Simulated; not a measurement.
## Elastic response of glassy 66SiO2-6Al2O3-14Na2O-14Li2O (mol %) (109 atoms)

Aim: relax glassy 66SiO2-6Al2O3-14Na2O-14Li2O (mol %) (109 atoms), then change its volume and shape to read moduli from the stress.

Method: Kohn-Sham DFT, r2SCAN, PAW (set soft_2), plane waves.

**1. Starting point**

The cell holds 109 atoms: 23 Si, 4 Al, 10 Na, 10 Li and 62 O. Cell: a = 11.072 Å, b = 11.072 Å, c = 11.072 Å, α = 90.0°, β = 90.0°, γ = 90.0°. 109 atoms (23 Si, 4 Al, 10 Na, 10 Li, 62 O) placed at random at 2.41 g/cm³, melted at 4000 K for 10 ps at fixed volume with the Morse and Coulomb pair potential with partial charges (Pedone, Malavasi, Menziani, Cormack and Segre, J. Phys. Chem. B 110, 11780 (2006)). Quenched from 4000 K to 300 K at 50 K/ps and fixed volume, held 10 ps at zero pressure, then minimised at fixed cell.

Limits known from the start: The quench rate of 50 K/ps is orders of magnitude faster than experiment, which tends to freeze in extra defects. The network of bonds at the start is that of the classical potential that made the cell, and needn't be the one that DFT or experiment would give. Only the Γ point is sampled.

**2. Single point at the start**

A single point comes first, to see the forces before anything moves.

input.yaml

```yaml
crystal:
  lattice:
    - [11.07229, 0.0, 0.0]
    - [0.0, 11.07229, 0.0]
    - [0.0, 0.0, 11.07229]
  atoms:
    - { symbol: Si, position: [0.00692, 0.46353, 0.19083] }
    - { symbol: Si, position: [0.23316, 0.33918, 0.29396] }
    - { symbol: Si, position: [0.58648, 0.17954, 0.06398] }
    - { symbol: Si, position: [0.62103, 0.43747, 0.46382] }
    - { symbol: Si, position: [0.24532, 0.7092, 0.36003] }
    - { symbol: Si, position: [0.96716, 0.89121, 0.90077] }
    - { symbol: Si, position: [0.33263, 0.85661, 0.59728] }
    - { symbol: Si, position: [0.69034, 0.93677, 0.93033] }
    - { symbol: Si, position: [0.4814, 0.02213, 0.27522] }
    - { symbol: Si, position: [0.86671, 0.2639, 0.87209] }
    - { symbol: Si, position: [0.76772, 0.62284, 0.62773] }
    - { symbol: Si, position: [0.23136, 0.19106, 0.52666] }
    - { symbol: Si, position: [0.49025, 0.08141, 0.54193] }
    - { symbol: Si, position: [0.17514, 0.56386, 0.58082] }
    - { symbol: Si, position: [0.44208, 0.5268, 0.25357] }
    - { symbol: Si, position: [0.71452, 0.09246, 0.70273] }
    - { symbol: Si, position: [0.07239, 0.84815, 0.16106] }
    - { symbol: Si, position: [0.64324, 0.79784, 0.32605] }
    - { symbol: Si, position: [0.42315, 0.45206, 0.6717] }
    - { symbol: Si, position: [0.00218, 0.75064, 0.65693] }
    - { symbol: Si, position: [0.12664, 0.51768, 0.9305] }
    - { symbol: Si, position: [0.03527, 0.32065, 0.64917] }
    - { symbol: Si, position: [0.84785, 0.22919, 0.13761] }
    - { symbol: Al, position: [0.19795, 0.06458, 0.28918] }
    - { symbol: Al, position: [0.842, 0.6784, 0.16078] }
    - { symbol: Al, position: [0.85226, 0.54292, 0.88857] }
    - { symbol: Al, position: [0.25203, 0.27232, 0.81009] }
    - { symbol: Na, position: [0.61363, 0.37765, 0.83496] }
    - { symbol: Na, position: [0.0987, 0.11402, 0.02036] }
    - { symbol: Na, position: [0.93655, 0.73689, 0.39458] }
    - { symbol: Na, position: [0.933, 0.00892, 0.41082] }
    - { symbol: Na, position: [0.40555, 0.45647, 0.97188] }
    - { symbol: Na, position: [0.8988, 0.44612, 0.43238] }
    - { symbol: Na, position: [0.58315, 0.7063, 0.79929] }
    - { symbol: Na, position: [0.41062, 0.01305, 0.83128] }
    - { symbol: Na, position: [0.79724, 0.94819, 0.18912] }
    - { symbol: Na, position: [0.68691, 0.47052, 0.10908] }
    - { symbol: Li, position: [0.79537, 0.8875, 0.55444] }
    - { symbol: Li, position: [0.54484, 0.779, 0.58284] }
    - { symbol: Li, position: [0.81804, 0.2028, 0.48388] }
    - { symbol: Li, position: [0.16654, 0.04552, 0.78162] }
    - { symbol: Li, position: [0.982, 0.01742, 0.6477] }
    - { symbol: Li, position: [0.22647, 0.75216, 0.79697] }
    - { symbol: Li, position: [0.33462, 0.20365, 0.04764] }
    - { symbol: Li, position: [0.67026, 0.18657, 0.32409] }
    - { symbol: Li, position: [0.58262, 0.70353, 0.07705] }
    - { symbol: Li, position: [0.38184, 0.65619, 0.83572] }
    - { symbol: O, position: [0.31007, 0.52295, 0.60945] }
    - { symbol: O, position: [0.24138, 0.93691, 0.67129] }
    - { symbol: O, position: [0.00484, 0.54167, 0.85917] }
    - { symbol: O, position: [0.76755, 0.56346, 0.75861] }
    - { symbol: O, position: [0.34787, 0.4091, 0.24377] }
    - { symbol: O, position: [0.24562, 0.30648, 0.4359] }
    - { symbol: O, position: [0.70054, 0.25306, 0.12008] }
    - { symbol: O, position: [0.49797, 0.55437, 0.12654] }
    - { symbol: O, position: [0.81074, 0.0618, 0.60482] }
    - { symbol: O, position: [0.1855, 0.38741, 0.89287] }
    - { symbol: O, position: [0.60378, 0.83145, 0.95859] }
    - { symbol: O, position: [0.83235, 0.90817, 0.95808] }
    - { symbol: O, position: [0.91867, 0.34922, 0.16829] }
    - { symbol: O, position: [0.48208, 0.52482, 0.77984] }
    - { symbol: O, position: [0.45319, 0.94238, 0.56746] }
    - { symbol: O, position: [0.28592, 0.79983, 0.46927] }
    - { symbol: O, position: [0.89727, 0.19498, 0.00025] }
    - { symbol: O, position: [0.70224, 0.71486, 0.21966] }
    - { symbol: O, position: [0.00415, 0.012, 0.83455] }
    - { symbol: O, position: [0.13197, 0.683, 0.65717] }
    - { symbol: O, position: [0.56403, 0.90684, 0.25583] }
    - { symbol: O, position: [0.75664, 0.86412, 0.38416] }
    - { symbol: O, position: [0.38688, 0.76443, 0.69414] }
    - { symbol: O, position: [0.52268, 0.41997, 0.5713] }
    - { symbol: O, position: [0.22715, 0.61585, 0.91173] }
    - { symbol: O, position: [0.96683, 0.79266, 0.79234] }
    - { symbol: O, position: [0.54632, 0.48046, 0.346] }
    - { symbol: O, position: [0.1632, 0.61209, 0.44289] }
    - { symbol: O, position: [0.3646, 0.14865, 0.55268] }
    - { symbol: O, position: [0.9108, 0.64968, 0.5984] }
    - { symbol: O, position: [0.70802, 0.74999, 0.63771] }
    [... 25 atom lines left out ...]
    - { symbol: O, position: [0.53093, 0.08566, 0.4017] }
    - { symbol: O, position: [0.06387, 0.85847, 0.01082] }
    - { symbol: O, position: [0.16464, 0.09725, 0.44008] }
    - { symbol: O, position: [0.9595, 0.28394, 0.53933] }
    - { symbol: O, position: [0.91999, 0.56433, 0.24481] }
    - { symbol: O, position: [0.55973, 0.73459, 0.4154] }
kpoints:
  mp_grid: { grid: [1, 1, 1] }
hamiltonian:
  xc: r2scan
scf:
  occupations: { method: fixed }
output:
  forces: true
```

Run with:

```bash
$ dft run input.yaml --threads 4 --pin off --max-ram 8192MiB --backend cpu --events-out ev --progress --plain --runs-dir out
```

Numbers of over 12 decimals in the logs are rounded to 6 here.

What it wrote:

```text
[...]
Pseudopotentials: kind: paw
Pseudopotential: Si, paw, valence charge 4, recommended cutoff 500 eV (meta_gga), Si.paw
Pseudopotential: Al, paw, valence charge 3, recommended cutoff 500 eV (meta_gga), Al.paw
Pseudopotential: Na, paw, valence charge 9, recommended cutoff 500 eV (meta_gga), Na.paw
Pseudopotential: Li, paw, valence charge 3, recommended cutoff 500 eV (meta_gga), Li.paw
Pseudopotential: O, paw, valence charge 6, recommended cutoff 500 eV (meta_gga), O.paw
[... 6 lines on functional and potentials left out ...]
Crystal: 109 atoms, lattice volume = 1357.414 Å³
Basis set: ecut = 500 eV, 34457 PW (Γ), exchange–correlation on 324×324×324 points (64 copies of the dense FFT grid, shifted against one another)
Bands: 407, of which v1, the nominal top of the filled ones, is band 298 counted from 1 (297 counted from 0)
Symmetry: 1 space group operations
Space group: P1 (ITA 1), of the structure as read, at distance tolerance 1.1e-4 Å
k-points: 1
[... 15 lines on functional and potentials left out ...]
Initial density: superposition of atomic densities (neutral atoms: chi_scale 0, normalization atom), corrected by the library's trained network
Initial wavefunctions: pseudopotential atomic-orbital guess
[...]
SCF iter   1: F=—  HF=-69179.211749 eV  |F-HF|=—  |Δ(HF+E_count)|=         —  Δρ=7.84e-3  dr2=8.18e-1  dr2_τ=7.56e0  ethr=1.77e-3  ⟨swp⟩=4.0  Hψ=1355  notcnv=0  defer=107
preconditioner: auto → Resta (q_TF=auto, 2.379 Å⁻¹)  ε∞=2.6  [insulator: Δε(μ)=3.371 eV  Ē_g=18.884 eV  n_scr=304 (ndim 8)  ℏωp=23.8 eV  f_vac=0.122  ε∞_Penn≈2.6]
SCF iter   2: F=—  HF=-69181.985184 eV  |F-HF|=—  |Δ(HF+E_count)|=    2.77e0  Δρ=4.57e-3  dr2=1.88e-1  dr2_τ=1.97e-2  ethr=1.37e-4  ⟨swp⟩=3.0  Hψ=699  notcnv=0  defer=107
SCF iter   3: F=—  HF=-69181.963295 eV  |F-HF|=—  |Δ(HF+E_count)|=   2.19e-2  Δρ=1.13e-3  dr2=1.61e-2  dr2_τ=2.27e-3  ethr=3.16e-5  ⟨swp⟩=2.0  Hψ=491  notcnv=0  defer=90
automatic band count: iteration 3 solves 390 bands in place of 407: the levels show a gap, and the empty bands left out lie too high to hold charge; the band table lists the bands solved (type scf.n_extra_bands for more)
SCF iter   4: F=—  HF=-69181.962053 eV  |F-HF|=—  |Δ(HF+E_count)|=   1.24e-3  Δρ=4.61e-4  dr2=2.21e-3  dr2_τ=3.83e-4  ethr=2.70e-6  ⟨swp⟩=3.0  Hψ=511  notcnv=0  defer=90
SCF iter   5: F=—  HF=-69181.961745 eV  |F-HF|=—  |Δ(HF+E_count)|=   3.08e-4  Δρ=1.31e-4  dr2=2.37e-4  dr2_τ=2.18e-5  ethr=3.71e-7  ⟨swp⟩=3.0  Hψ=599  notcnv=0  defer=90
SCF iter   6: F=—  HF=-69181.961850 eV  |F-HF|=—  |Δ(HF+E_count)|=   1.05e-4  Δρ=5.27e-5  dr2=3.38e-5  dr2_τ=3.93e-6  ethr=3.97e-8  ⟨swp⟩=2.0  Hψ=505  notcnv=0  defer=88
SCF iter   7: F=—  HF=-69181.965147 eV  |F-HF|=—  |Δ(HF+E_count)|=   3.30e-3  Δρ=1.48e-5  dr2=3.15e-6  dr2_τ=3.36e-7  ethr=5.67e-9  ⟨swp⟩=2.0  Hψ=580  notcnv=0  defer=88
SCF iter   8: F=—  HF=-69181.965149 eV  |F-HF|=—  |Δ(HF+E_count)|=   2.81e-6  Δρ=8.04e-6  dr2=7.93e-7  dr2_τ=8.97e-8  ethr=5.28e-10  ⟨swp⟩=2.0  Hψ=580  notcnv=0  defer=88
SCF iter   9: F=-69181.965150 eV  HF=-69181.965150 eV  |F-HF|=1.31e-7  |Δ(HF+E_count)|=   2.06e-7  Δρ=1.84e-6  dr2=7.01e-8  dr2_τ=4.54e-9  ethr=1.68e-11  ⟨swp⟩=2.0  Hψ=1272  notcnv=0
SCF 1 converged in 9 iterations: F = -69181.965150 eV  dr2 = 7.01e-8
[...]
SCF converged after 9 iterations
Free energy (F): -69181.965150 eV
Harris-Foulkes:  -69181.965150 eV  (|F-HF|=1.31e-7)
Internal energy: -69181.965150 eV  (E = F + TS)
E sigma→0 (E₀):  -69181.965150 eV
Fermi energy:    4.358717 eV
--- Per-component energies (eV) ---
[...]
Σ components = -69181.965150   (vs F -69181.965150, Δ=0.00e0)
--- Forces (eV/Å), atoms counted from 1 ---
  atom   1  Si     0.95990831    -0.27264887    -2.10911810
  atom   2  Si     0.03809149    -1.15172139     0.49945603
  atom   3  Si     1.62748239    -2.03495540     0.03266300
  atom   4  Si    -0.58688722     0.45829298     0.72481456
[...]
atom 109  O     -1.31577868    -1.01856411     1.29808565
  max |Σ_I F_I| component: 1.80e-4 eV/Å
```

Elapsed: 46 s, on 4 threads of Arm Neoverse V1, shared host; peak memory 3.5 GiB; 2.9 min of CPU time.

In the SCF lines HF is the Harris–Foulkes energy and dr2 the Hartree energy of the density residual, in eV; the loop may stop once dr2 is under the threshold and the program's other checks hold. Hψ counts applications of the Hamiltonian.

The r.m.s. force at the start is 0.78 eV/Å.

**3. Cell and atoms relaxed**

Cell and atoms are freed together, to release stress as well as forces.

input.yaml

```yaml
crystal:
  lattice:
    - [11.07229, 0.0, 0.0]
    - [0.0, 11.07229, 0.0]
    - [0.0, 0.0, 11.07229]
  atoms:
    [... the 109 atom lines of step 2 ...]
kpoints:
  mp_grid: { grid: [1, 1, 1] }
hamiltonian:
  xc: r2scan
scf:
  occupations: { method: fixed }
output:
  forces: true
relax:
  f_tol: 0.05
  max_steps: 150
  cell: {}
```

What it wrote:

```text
[...]
Crystal: 109 atoms, lattice volume = 1357.414 Å³
Basis set: ecut = 500 eV, 34457 PW (Γ), exchange–correlation on 324×324×324 points (64 copies of the dense FFT grid, shifted against one another)
Bands: 407, of which v1, the nominal top of the filled ones, is band 298 counted from 1 (297 counted from 0)
Symmetry: 1 space group operations
[...]
k-points: 1
[...]
SCF iter   1: F=—  HF=-69179.211749 eV  |F-HF|=—  |Δ(HF+E_count)|=         —  Δρ=7.84e-3  dr2=8.18e-1  dr2_τ=7.56e0  ethr=1.77e-3  ⟨swp⟩=4.0  Hψ=1355  notcnv=0  defer=107
[...]
SCF iter   9: F=-69181.965150 eV  HF=-69181.965150 eV  |F-HF|=1.31e-7  |Δ(HF+E_count)|=   2.06e-7  Δρ=1.84e-6  dr2=7.01e-8  dr2_τ=4.54e-9  ethr=1.68e-11  ⟨swp⟩=2.0  Hψ=1272  notcnv=0
SCF 1 converged in 9 iterations: F = -69181.965150 eV  dr2 = 7.01e-8
[...]
relax step   1: F+E_penalty+E_count = -69181.96514984 eV  Δ(F+E_penalty+E_count) = +0.000e0 eV  max|allowed force component| = 2.358e0 eV/Å  Δτ_max = 0.0000 Å  P = +1.701 GPa  Ω = 1357.414 Å³  (9 SCF iters, dr2 threshold 1.00e-7 eV, accepted)
[... from here on, the SCF cycles and remarks between the steps are left out ...]
relax step   2: F+E_penalty+E_count = -69185.00793475 eV  Δ(F+E_penalty+E_count) = -3.043e0 eV  max|allowed force component| = 1.804e0 eV/Å  Δτ_max = 0.1941 Å  P = +1.099 GPa  Ω = 1339.686 Å³  energy of the carried Pulay correction = +6.352e-3 eV  (7 SCF iters, dr2 threshold 1.09e-5 eV, accepted)
relax step   3: F+E_penalty+E_count = -69186.59170239 eV  Δ(F+E_penalty+E_count) = -1.584e0 eV  max|allowed force component| = 6.094e-1 eV/Å  Δτ_max = 0.1898 Å  P = +0.152 GPa  Ω = 1322.145 Å³  energy of the carried Pulay correction = +1.272e-2 eV  (7 SCF iters, dr2 threshold 1.09e-5 eV, accepted)
relax step   4: F+E_penalty+E_count = -69186.98406507 eV  Δ(F+E_penalty+E_count) = -3.924e-1 eV  max|allowed force component| = 3.604e-1 eV/Å  Δτ_max = 0.2000 Å  P = +0.153 GPa  Ω = 1318.062 Å³  energy of the carried Pulay correction = +1.421e-2 eV  (7 SCF iters, dr2 threshold 1.09e-5 eV, accepted)
relax step   5: F+E_penalty+E_count = -69187.14365951 eV  Δ(F+E_penalty+E_count) = -1.596e-1 eV  max|allowed force component| = 2.066e-1 eV/Å  Δτ_max = 0.1297 Å  P = -0.068 GPa  Ω = 1318.054 Å³  energy of the carried Pulay correction = +1.422e-2 eV  (7 SCF iters, dr2 threshold 8.12e-6 eV, accepted)
relax step   6: F+E_penalty+E_count = -69187.27287511 eV  Δ(F+E_penalty+E_count) = -1.292e-1 eV  max|allowed force component| = 1.804e-1 eV/Å  Δτ_max = 0.2000 Å  P = -0.022 GPa  Ω = 1317.809 Å³  energy of the carried Pulay correction = +1.431e-2 eV  (8 SCF iters, dr2 threshold 2.67e-6 eV, accepted)
relax step   7: F+E_penalty+E_count = -69187.38082706 eV  Δ(F+E_penalty+E_count) = -1.080e-1 eV  max|allowed force component| = 2.419e-1 eV/Å  Δτ_max = 0.1946 Å  P = -0.048 GPa  Ω = 1320.003 Å³  energy of the carried Pulay correction = +1.350e-2 eV  (8 SCF iters, dr2 threshold 2.03e-6 eV, accepted)
relax step   8: F+E_penalty+E_count = -69187.42327843 eV  Δ(F+E_penalty+E_count) = -4.245e-2 eV  max|allowed force component| = 1.881e-1 eV/Å  Δτ_max = 0.1949 Å  P = +0.003 GPa  Ω = 1323.380 Å³  energy of the carried Pulay correction = +1.227e-2 eV  (8 SCF iters, dr2 threshold 3.66e-6 eV, accepted)
relax step   9: F+E_penalty+E_count = -69187.44960700 eV  Δ(F+E_penalty+E_count) = -2.633e-2 eV  max|allowed force component| = 1.682e-1 eV/Å  Δτ_max = 0.0561 Å  P = +0.051 GPa  Ω = 1325.872 Å³  energy of the carried Pulay correction = +1.136e-2 eV  (7 SCF iters, dr2 threshold 2.21e-6 eV, accepted)
relax step  10: F+E_penalty+E_count = -69187.50272330 eV  Δ(F+E_penalty+E_count) = -5.312e-2 eV  max|allowed force component| = 1.273e-1 eV/Å  Δτ_max = 0.2000 Å  P = +0.031 GPa  Ω = 1329.626 Å³  energy of the carried Pulay correction = +9.993e-3 eV  (8 SCF iters, dr2 threshold 1.77e-6 eV, accepted)
relax step  11: F+E_penalty+E_count = -69187.51603645 eV  Δ(F+E_penalty+E_count) = -1.331e-2 eV  max|allowed force component| = 2.094e-1 eV/Å  Δτ_max = 0.1774 Å  P = -0.071 GPa  Ω = 1333.576 Å³  energy of the carried Pulay correction = +8.560e-3 eV  (8 SCF iters, dr2 threshold 1.01e-6 eV, accepted)
relax step  12: F+E_penalty+E_count = -69187.55800303 eV  Δ(F+E_penalty+E_count) = -4.197e-2 eV  max|allowed force component| = 3.585e-1 eV/Å  Δτ_max = 0.2000 Å  P = -0.004 GPa  Ω = 1338.373 Å³  energy of the carried Pulay correction = +6.825e-3 eV  (8 SCF iters, dr2 threshold 2.74e-6 eV, accepted)
relax step  13: F+E_penalty+E_count = -69187.58623142 eV  Δ(F+E_penalty+E_count) = -2.823e-2 eV  max|allowed force component| = 2.635e-1 eV/Å  Δτ_max = 0.1123 Å  P = -0.038 GPa  Ω = 1342.711 Å³  energy of the carried Pulay correction = +5.262e-3 eV  (7 SCF iters, dr2 threshold 8.03e-6 eV, accepted)
relax step  14: F+E_penalty+E_count = -69187.60263238 eV  Δ(F+E_penalty+E_count) = -1.640e-2 eV  max|allowed force component| = 1.312e-1 eV/Å  Δτ_max = 0.1044 Å  P = -0.064 GPa  Ω = 1346.734 Å³  energy of the carried Pulay correction = +3.816e-3 eV  (7 SCF iters, dr2 threshold 4.34e-6 eV, accepted)
relax step  15: F+E_penalty+E_count = -69187.60511945 eV  Δ(F+E_penalty+E_count) = -2.487e-3 eV  max|allowed force component| = 2.247e-1 eV/Å  Δτ_max = 0.2000 Å  P = -0.009 GPa  Ω = 1349.972 Å³  energy of the carried Pulay correction = +2.656e-3 eV  (8 SCF iters, dr2 threshold 1.08e-6 eV, accepted)
relax step  16: F+E_penalty+E_count = -69187.62266631 eV  Δ(F+E_penalty+E_count) = -1.755e-2 eV  max|allowed force component| = 8.335e-2 eV/Å  Δτ_max = 0.0861 Å  P = +0.060 GPa  Ω = 1347.837 Å³  energy of the carried Pulay correction = +3.421e-3 eV  (7 SCF iters, dr2 threshold 3.16e-6 eV, accepted)
relax step  17: F+E_penalty+E_count = -69187.58498015 eV  Δ(F+E_penalty+E_count) = +3.769e-2 eV  max|allowed force component| = 1.619e-1 eV/Å  Δτ_max = 0.1986 Å  P = +0.024 GPa  Ω = 1352.157 Å³  energy of the carried Pulay correction = +1.875e-3 eV  (9 SCF iters, dr2 threshold 4.34e-7 eV, rejected (line search))
relax step  18: F+E_penalty+E_count = -69187.62929309 eV  Δ(F+E_penalty+E_count) = -6.627e-3 eV  max|allowed force component| = 5.546e-2 eV/Å  Δτ_max = 0.0729 Å  P = +0.012 GPa  Ω = 1350.095 Å³  energy of the carried Pulay correction = +2.612e-3 eV  (12 SCF iters, accepted)
relax step  19: F+E_penalty+E_count = -69187.62848809 eV  Δ(F+E_penalty+E_count) = +8.050e-4 eV  max|allowed force component| = 1.250e-1 eV/Å  Δτ_max = 0.1000 Å  P = -0.045 GPa  Ω = 1352.313 Å³  energy of the carried Pulay correction = +1.819e-3 eV  (9 SCF iters, dr2 threshold 1.92e-7 eV, rejected (line search))
relax step  20: F+E_penalty+E_count = -69187.63515630 eV  Δ(F+E_penalty+E_count) = -5.863e-3 eV  max|allowed force component| = 3.074e-2 eV/Å  Δτ_max = 0.0485 Å  P = -0.007 GPa  Ω = 1351.024 Å³  energy of the carried Pulay correction = +2.280e-3 eV  (11 SCF iters, accepted)
relax step  21: F+E_penalty+E_count = -69187.63683957 eV  Δ(F+E_penalty+E_count) = -1.683e-3 eV  max|allowed force component| = 4.166e-2 eV/Å  Δτ_max = 0.0480 Å  P = -0.018 GPa  Ω = 1351.859 Å³  energy of the carried Pulay correction = +1.981e-3 eV  (10 SCF iters, accepted)
relax step  22: F+E_penalty+E_count = -69187.63180658 eV  Δ(F+E_penalty+E_count) = +5.033e-3 eV  max|allowed force component| = 4.173e-2 eV/Å  Δτ_max = 0.0000 Å  P = -0.015 GPa  Ω = 1351.859 Å³  stress off target by 3.28e-2 GPa  SCF on the basis re-selected at this cell (its energy is not comparable with the rows above)  (6 SCF iters)
basis re-selected at this cell: Δ(F+E_penalty+E_count) = +5.033e-3 eV, ΔP = +0.004 GPa vs the last step (what re-selecting the basis moved, of the pressure what is left beyond the Pulay correction that the steps carried, after the strain that the cell walked since its last selection, [...]
SCF converged after 6 iterations
Free energy (F): -69187.631807 eV
[...]
Internal energy: -69187.631807 eV  (E = F + TS)
E sigma→0 (E₀):  -69187.631807 eV
Fermi energy:    4.005544 eV
[...]
Σ components = -69187.631807   (vs F -69187.631807, Δ=0.00e0)
--- Forces (eV/Å), atoms counted from 1 ---
  atom   1  Si    -0.00241859     0.01522017    -0.00538788
  atom   2  Si    -0.00910035    -0.00358072    -0.00105642
  atom   3  Si     0.00229936    -0.00402098     0.01140929
  atom   4  Si    -0.00501496     0.01928583     0.00469677
[...]
atom 109  O      0.00358954     0.00166531    -0.01983650
  max |Σ_I F_I| component: 1.88e-4 eV/Å
--- Stress (GPa, compression-positive) ---
       -0.014162       0.002867      -0.007588
        0.002872      -0.029425       0.007997
       -0.007576       0.007990      -0.000828
  P = ⅓ Tr σ = -0.0148 GPa (-0.148 kbar)
--- Relaxed structure (21 steps of the walk, 19 accepted, 1 SCFs on fresh bases) ---
  F+E_penalty+E_count = -69187.63180658 eV   max|allowed force component| = 4.173e-2 eV/Å   (the final SCF, on the basis selected at the relaxed cell)
  cell:  # Å, volume = 1351.8589 Å³
    - [11.013376, -0.048895, -0.061915]
    - [-0.048895, 11.403380, -0.072527]
    - [-0.061915, -0.072527, 10.765106]
  atoms:
    - { symbol: Si, position: [0.010038, 0.469899, 0.185000] }
    - { symbol: Si, position: [0.238002, 0.339354, 0.274853] }
    - { symbol: Si, position: [0.607208, 0.157285, 0.069793] }
    - { symbol: Si, position: [0.614596, 0.448713, 0.472253] }
[...]
- { symbol: O, position: [0.567147, 0.744264, 0.406670] }
```

It took 15 min on 4 threads; peak memory 3.6 GiB.

The relaxation converged after 21 steps, with a largest force component of 0.042 eV/Å.

(Continued in part 2 of 4.)

[Logs are printed without paths, hosts, clocks, repeated set-up lines and the standing remarks that a program may print on its own settings, such as how far it seeks lower states.]

[Hosts, paths, dates, database ids (printed as entryN), source tags and the programs' standing remarks are cut or masked in the printed files.]
